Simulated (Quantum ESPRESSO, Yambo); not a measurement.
Two runs on SiC (Moissanite).

```xyz
4
Lattice="3.0760 0.0000 0.0000 -1.5380 2.6639 0.0000 0.0000 0.0000 5.0480" Properties=species:S:1:pos:R:3 pbc="T T T"
Si    0.0000    1.7759    0.0230
Si    1.5380    0.8880    2.5470
C     0.0000    1.7759    1.9205
C     1.5380    0.8880    4.4445
```

Geometry: measured (diffraction); atoms relaxed with PBE. The runs that relaxed it are not among those shown.

The first (Yambo, G0W0 on PBE, norm-conserving files, 3×3×4 mesh, 180 bands, screening to 210.9 eV, Godby-Needs plasmon pole) moved the gap on the mesh from 2.28 eV to 3.00 eV.

Q: What gap does the second give (Yambo, evGW0 on PBE, norm-conserving files, 3×3×4 mesh, 180 bands, screening to 210.9 eV, Godby-Needs plasmon pole, carried to self-consistency)?

3.09 eV, that is +0.09 eV from the first. Updating the levels in G widens the gap a little.

The 3×3×4 mesh is coarse for this cell, which bears on the long-range parts of exchange and screening.

Measured cost of this study's runs, whether or not they are used above (PBE, SiC, 4 atoms, cutoff 74 Ry), all on 4 MPI ranks of Arm Neoverse V1, shared host:

| program | run | k-mesh | bands | wall time |
| --- | --- | --- | --- | --- |
| Quantum ESPRESSO's pw.x | SCF | 6×6×4 | – | 4.4 s |
| Quantum ESPRESSO's pw.x | states at fixed density | 3×3×4 | 180 | 14 s |

Each time is that of one step. Some steps read the files of earlier runs, which need not all be listed here.

[Paths, hosts, dates, memory and timing lines, banners, echoed tables and standing remarks are left out of the program output.]

[Logs are printed without paths, hosts, clocks, repeated set-up lines and the standing remarks that a program may print on its own settings, such as how far it seeks lower states.]

[Runs of the session that timed out or met a known fault of the program may be left out.]

[Hosts, paths, dates, database ids (printed as entryN), source tags and the programs' standing remarks are cut or masked in the printed files.]

[This study's Quantum ESPRESSO runs used version 7.5.]
